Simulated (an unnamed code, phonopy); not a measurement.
Computed results, one entry a study.

```cif
data_alp
_symmetry_space_group_name_H-M 'F-43m'
_symmetry_Int_Tables_number 216
_cell_length_a 5.5078
_cell_length_b 5.5078
_cell_length_c 5.5078
_cell_angle_alpha 90.000
_cell_angle_beta 90.000
_cell_angle_gamma 90.000
_cell_volume 167.08
loop_
_atom_site_label
_atom_site_type_symbol
_atom_site_symmetry_multiplicity
_atom_site_Wyckoff_symbol
_atom_site_fract_x
_atom_site_fract_y
_atom_site_fract_z
_atom_site_occupancy
Al1 Al 4 a 0.00000 0.00000 0.00000 1
P1 P 4 d 0.25000 0.25000 0.75000 1
_calc_subject 'Grüneisen parameters and expansion of AlP (F-43m)'
_calc_method 'DFT PBE, scalar-relativistic, plane waves, PAW'
_calc_program 'unnamed code and phonopy 4.10.0'
_calc_settings_of_one_run 'cutoff 420 eV, 8×8×8 k-mesh, fixed occupations, 4×4×4 q-mesh'
_calc_cost '14 runs, 12 min in all on 2 threads of Intel Xeon Platinum 8375C at 2.90GHz (Ice Lake), shared host (the runs of this entry)'
_calc_notes 'The database entry behind the starting cell differs from later determinations by our own check (0.1 to 0.3 % short, probably kX units). The program’s warnings: field response mesh resolution and phonon interpolation lacks quadrupole term. The log warns that the k-mesh is coarse for the response calculation and asks for a check on a denser one.'
_calc_volume_expansion_coefficient_at_300_k '11.4 1e-6/K'
_calc_isothermal_bulk_modulus_at_300_k '79.71 GPa'
_calc_c_p_at_300_k '20.83 J/mol-atom/K'
_calc_grueneisen_parameter_at_300_k '0.553'
_calc_mean_mode_grueneisen_parameter_at_300_k '0.532'
```

[Logs are printed without paths, hosts, clocks, repeated set-up lines and the standing remarks that a program may print on its own settings, such as how far it seeks lower states.]

[Hosts, paths, dates, database ids (printed as entryN), source tags and the programs' standing remarks are cut or masked in the printed files.]

[A step with changed settings may run another functional than the one named; its input shows which.]
